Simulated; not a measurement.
# G0W0 on several functionals: SrHfO3 (Pm-3m)

How much of the starting functional survives in the G0W0 gap of SrHfO3 (Pm-3m)?

Main program and level: unnamed code; G0W0 on several functionals, plane waves, PAW.

Most raw output is cut from this account.

In doubt: masses and optical values from hybrid runs of this build are listed as unsure (steps 3, 4, 5), which bears on the screening that GW takes from such a start.

## 1. Set-up

Symmetry: Pm-3m, No. 221, cubic system. The conventional cell has a = 4.114 Å, b = 4.114 Å, c = 4.114 Å, α = 90.00°, β = 90.00°, γ = 90.00°. Nearest to Sr lie 12 O at 2.91 Å. Hf has 6 O at 2.06 Å nearest. Nearest to O lie 2 Hf at 2.06 Å and 4 Sr at 2.91 Å. Farther neighbours and most contacts between anions are not listed.

The cell and positions come from the Crystallography Open Database and are kept as given unless a step says otherwise. Spin-orbit coupling is left out unless a step names it.

## 2. G0W0 on LDA

G0W0 replaces the xc potential by the self-energy, built once from these orbitals. Only a window of levels is corrected, while the sums run over the empty bands that the input names. This step takes PAW set soft_1 files.

This step: G0W0 on LDA, plane waves, PAW; PAW set soft_1.

The input, input.yaml:

```yaml
crystal:
  lattice:
    - [4.1138, 0.0, 0.0]
    - [0.0, 4.1138, 0.0]
    - [0.0, 0.0, 4.1138]
  atoms:
    - { symbol: Sr, position: [0.5, 0.5, 0.5] }
    - { symbol: Hf, position: [0.0, 0.0, 0.0] }
    - { symbol: O, position: [0.5, 0.0, 0.0] }
    - { symbol: O, position: [0.0, 0.5, 0.0] }
    - { symbol: O, position: [0.0, 0.0, 0.5] }
kpoints:
  mp_grid: { grid: [4, 4, 4] }
hamiltonian:
  xc: lda
  pseudopotentials: { kind: paw, paw: { folder: soft_1 }, xc_functional: pbe }
scf:
  occupations: { method: fixed }
gw:
  n_empty_bands: 158
  ecut_chi: 100
  qp_bands: [v2, c2]
  qp_kpoints: band_edges
  screening: { model: contour_deformation }
```

Launch:

```
$ dft run input.yaml --threads 4 --pin off --max-ram 138240MiB --backend cuda --events-out ev --progress --plain --runs-dir out --devices 1 --max-vram 26GiB
```

Run time: 6.7 s. Hardware: 1 × NVIDIA H100 80GB HBM3 (shared by 3 runs) with 4 threads of AMD EPYC 7R13 (Zen 3), shared host; peak memory 1.1 GiB; 8.9 s of CPU time.

This step gave:

```yaml
bands_summed: 185
rpa_eps_infinity_on_this_mesh_eigenvalues: 4.445, 4.445, 4.445
plane_waves_in_the_screening_matrix: 171
q_points_in_the_mesh: 64
g0w0_gap_on_the_mesh: 5.377 eV
k_of_the_valence_top: -0.5, -0.5, -0.5
k_of_the_conduction_bottom: 0, 0, 0
starting_gap_on_the_mesh: 3.639 eV
z_at_the_valence_top: 0.7570
z_at_the_conduction_bottom: 0.8264
least_direct_g0w0_gap_on_the_computed_points: 5.639 eV
```

The gap on the mesh goes from 3.64 eV to 5.38 eV, a correction of +1.74 eV. Between the two edge states, bare exchange in place of the xc potential would open the gap by 10.67 eV, and correlation takes back 8.93 eV.

## 3. G0W0 on HSE06

The same correction from a different start measures what one shot leaves open.

This step: G0W0 on HSE06, plane waves, PAW; PAW set soft_1.

Changes to input.yaml since step 2:

```diff
@@ -14,4 +14,4 @@
 hamiltonian:
-  xc: lda
-  pseudopotentials: { kind: paw, paw: { folder: soft_1 }, xc_functional: pbe }
+  xc: hse06
+  pseudopotentials: { kind: paw, paw: { folder: soft_1 } }
 scf:
```

The job ended after 25 s (1 × NVIDIA H100 80GB HBM3 (shared by 3 runs) with 4 threads; peak memory 1.4 GiB).

Numbers from this step:

| Quantity | Value |
| --- | --- |
| bands summed | 185 |
| RPA ε∞ on this mesh (eigenvalues) | 3.448, 3.448, 3.448 |
| plane waves in the screening matrix | 171 |
| q-points in the mesh | 64 |
| G0W0 gap on the mesh | 5.973 eV |
| k of the valence top | -0.5, -0.5, -0.5 |
| k of the conduction bottom | 0, 0, 0 |
| starting gap on the mesh | 5.368 eV |
| Z at the valence top | 0.7941 |
| Z at the conduction bottom | 0.8541 |
| least direct G0W0 gap on the computed points | 6.262 eV |

Against the run with 4×4×4 mesh, 158 empty bands, screening to 100 eV, PAW set soft_1 files on LDA, the gap moves by +0.60 eV, while the start moved by +1.73 eV.

## 4. G0W0 on PBE0

This step: G0W0 on PBE0, plane waves, PAW; PAW set soft_1.

Changes to input.yaml since step 3:

```diff
@@ -14,3 +14,3 @@
 hamiltonian:
-  xc: hse06
+  xc: pbe0
   pseudopotentials: { kind: paw, paw: { folder: soft_1 } }
```

Wall time 25 s (1 × NVIDIA H100 80GB HBM3 (shared by 3 runs) with 4 threads); peak memory 1.4 GiB; 24 s of CPU time.

This step gave:

- bands summed: 185
- RPA ε∞ on this mesh (eigenvalues): 3.283, 3.283, 3.283
- plane waves in the screening matrix: 171
- G0W0 gap on the mesh: 6.187 eV
- k of the valence top: -0.5, -0.5, -0.5
- k of the conduction bottom: 0, 0, 0
- starting gap on the mesh: 6.124 eV
- least direct G0W0 gap on the computed points: 6.479 eV

Against the run with 4×4×4 mesh, 158 empty bands, screening to 100 eV, PAW set soft_1 files on HSE06, the gap moves by +0.21 eV, while the start moved by +0.76 eV.

## 5. G0W0 on Hartree-Fock

This step: G0W0 on Hartree-Fock, plane waves, PAW; PAW set soft_1.

Changes to input.yaml since step 4:

```diff
@@ -14,3 +14,3 @@
 hamiltonian:
-  xc: pbe0
+  xc: hf
   pseudopotentials: { kind: paw, paw: { folder: soft_1 } }
```

Run time: 35 s. Hardware: 1 × NVIDIA H100 80GB HBM3 (shared by 3 runs) with 4 threads; peak memory 1.4 GiB.

Numbers from this step:

```
bands summed                                 : 185
RPA ε∞ on this mesh (eigenvalues)            : 2.118, 2.118, 2.118
plane waves in the screening matrix          : 171
G0W0 gap on the mesh                         : 7.991 eV
k of the valence top                         : -0.5, -0.5, -0.5
k of the conduction bottom                   : 0, 0, 0
starting gap on the mesh                     : 13.95 eV
least direct G0W0 gap on the computed points : 8.376 eV
```

Against the run with 4×4×4 mesh, 158 empty bands, screening to 100 eV, PAW set soft_1 files on PBE0, the gap moves by +1.80 eV, while the start moved by +7.83 eV.

## 6. Side by side

All on the 4×4×4 mesh with 158 empty bands and screening to 100 eV. Times are wall times on 1 × NVIDIA H100 80GB HBM3 (shared by 3 runs) with 4 threads of AMD EPYC 7R13 (Zen 3), shared host, good to a factor of about two.

| start | starting gap (eV) | shift (eV) | G0W0 gap (eV) | RPA ε∞ (harmonic mean) | Z (valence, conduction) | time |
| --- | --- | --- | --- | --- | --- | --- |
| LDA | 3.64 | +1.74 | 5.38 | 4.44 | 0.76, 0.83 | 6.7 s |
| HSE06 | 5.37 | +0.61 | 5.97 | 3.45 | 0.79, 0.85 | 25 s |
| PBE0 | 6.12 | +0.06 | 6.19 | 3.28 | 0.80, 0.86 | 25 s |
| Hartree-Fock | 13.95 | −5.96 | 7.99 | 2.12 | 0.89, 0.92 | 35 s |

The parts of the quasiparticle energy at the two band edges (eV; QP = start + Σx + Σc − Vxc):

| run | edge | start | Σx | Σc | Vxc | Z | QP |
| --- | --- | --- | --- | --- | --- | --- | --- |
| LDA | valence top | 10.02 | -25.64 | 4.49 | -20.74 | 0.76 | 9.62 |
| LDA | conduction bottom | 13.66 | -9.76 | -4.44 | -15.53 | 0.83 | 15.00 |
| HSE06 | valence top | 9.38 | -25.75 | 4.13 | -21.71 | 0.79 | 9.48 |
| HSE06 | conduction bottom | 14.75 | -9.38 | -4.09 | -14.17 | 0.85 | 15.45 |
| PBE0 | valence top | 8.99 | -25.75 | 4.01 | -22.11 | 0.80 | 9.36 |
| PBE0 | conduction bottom | 15.11 | -9.36 | -3.98 | -13.77 | 0.86 | 15.54 |
| Hartree-Fock | valence top | 5.65 | -25.84 | 2.98 | -25.82 | 0.89 | 8.61 |
| Hartree-Fock | conduction bottom | 19.60 | -8.31 | -3.02 | -8.33 | 0.92 | 16.60 |

For a hybrid start, Vxc holds its share of exact exchange.

## 7. Summary of results

| Quantity | Value |
| --- | --- |
| G0W0@LDA | 5.38 eV (start 3.64 eV) |
| G0W0@HSE06 | 5.97 eV (start 5.37 eV) |
| G0W0@PBE0 | 6.19 eV (start 6.12 eV) |
| G0W0@Hartree-Fock | 7.99 eV (start 13.95 eV) |
| known limits | not at the basis limit; no spin-orbit coupling; coarse k mesh |

The starting gaps span 10.32 eV and the G0W0 gaps 2.61 eV. Between LDA and Hartree-Fock, 2.61 eV of the 10.32 eV survives, 25 %. Hartree-Fock screens less than LDA (ε∞ 2.12 against 4.44). Of the 2.61 eV by which its G0W0 gap is higher, the correlation part gives +2.94 eV, and exchange with the one-particle terms, which follow the orbitals, −0.32 eV. On Hartree-Fock the correction is negative: that start lies above its own G0W0 value. The smallest correction, +0.06 eV, is on PBE0, the start nearest to reproducing itself. Bands and cutoff are finite, so the gap is not at the basis limit. The miss can reach some tenths of an eV and take either sign; the mesh is an error of its own. The 4×4×4 mesh is coarse for this cell (its supercell is 16 Å along the shortest edge). The RPA ε∞ on it, from the LDA start, is 4.44; such meshes misread the long-range screening, most where the gap is narrow. The program warns that the mesh is coarse for exact exchange, which bears on the hybrid start's gap. This is the ideal cubic cell; many perovskites, halides above all, are cubic only on average, and local tilts or off-centring can widen the gap. The many-body steps are scalar-relativistic: spin-orbit coupling is not in them.

[Paths, hosts, dates, memory and timing lines, banners, echoed tables and standing remarks are left out of the program output.]

[Logs are printed without paths, hosts, clocks, repeated set-up lines and the standing remarks that a program may print on its own settings, such as how far it seeks lower states.]

[Runs of the session that timed out or met a known fault of the program may be left out.]

[Cells called generated may have been cut or substituted from an entry of the Crystallography Open Database or the Materials Project.]

[Hosts, paths, dates, database ids (printed as entryN), source tags and the programs' standing remarks are cut or masked in the printed files.]
